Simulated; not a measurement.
# AlCo (Pm-3m): optical mode 1 T1u, doublet against strain, fitted and tested on a withheld row

System: AlCo (Pm-3m), 1 Al and 1 Co in the cell. From the study “AlCo (Pm-3m): modes against uniaxial strain along [001]”.

Method: DFT LDA, scalar-relativistic, plane waves, PAW; PAW set soft_1. Settings shared by all rows: cutoff 420 eV. These are harmonic frequencies at zero temperature: anharmonic shifts, linewidths and thermal expansion are left out. The runs are without spin polarisation, although Co often carries a moment. The PAW files were made for PBE; the program adapts parts of them to the functional of the run, but their partial waves stay those of PBE, an approximation that was not tested in this session. Only the zone centre was solved, so an instability at another wavevector cannot show here.

Optical modes are counted from below at rest and tracked from member to member by their patterns, and modes that stay within 0.3 cm⁻¹ of each other stand once; labels, where given, are those at rest; the edges not held and the atoms are relaxed in each cell; all runs use 16×16×16 k points and Methfessel-Paxton smearing of 0.2 eV.

The table, with one value held back:

| strain (%) | optical mode 1 T1u, doublet (cm⁻¹) |
| --- | --- |
| -4 | ? |
| -3 | 353.65 |
| -2 | 351.13 |
| -1 | 348.52 |
| 0 | 345.87 |
| 1 | 343.22 |
| 2 | 340.45 |
| 3 | 337.53 |
| 4 | 334.45 |

What optical mode 1 T1u, doublet should the row at strain = -4 % hold? Fit a suitable law to the other rows.

**Law.** A mode that keeps its pattern shifts smoothly with strain, linearly at first; a cubic holds the slope and its change. In symbols, ω = c0 + c1 x + c2 x² + c3 x³, x in %, with optical mode 1 T1u, doublet in cm⁻¹.

**Fit.** Least squares on 8 rows gives c0 = 345.903, c1 = -2.6455, c2 = -0.034242 and c3 = -0.0049495.

| strain (%) | computed | fit | computed − fit |
| --- | --- | --- | --- |
| -3 | 353.65 | 353.665 | -0.015 |
| -2 | 351.13 | 351.097 | 0.033 |
| -1 | 348.52 | 348.519 | 0.001 |
| 0 | 345.87 | 345.903 | -0.033 |
| 1 | 343.22 | 343.218 | 0.002 |
| 2 | 340.45 | 340.435 | 0.015 |
| 3 | 337.53 | 337.525 | 0.005 |
| 4 | 334.45 | 334.456 | -0.006 |

At zero strain the mode shifts by -2.65 cm⁻¹, or -0.765 %, for each percent of strain.

**Prediction.** At strain = -4 % the law predicts 356.254 cm⁻¹. The computed value is 356.02 cm⁻¹, 0.234 below the prediction (0.1 % of it). The row lies beyond the fitted rows, so this is an extrapolation. The miss is 13 times the rms residual of the fit, 0.018.

Wall times in the study that this comes from, which may hold more runs than are used here (LDA, AlCo, 2 atoms, cutoff 420 eV), all on 4 threads of Arm Neoverse V2, shared host:

| run | k-mesh | runs | wall time |
| --- | --- | --- | --- |
| cell relaxation | 14×14×14 | 1 | 3 s |
| cell relaxation | 16×16×16 | 9 | 2.8 to 8.5 s each |
| DFPT phonons | 16×16×16 | 9 | 6.8 to 18 s each |

[Hosts, paths, dates, database ids (printed as entryN), source tags and the programs' standing remarks are cut or masked in the printed files.]
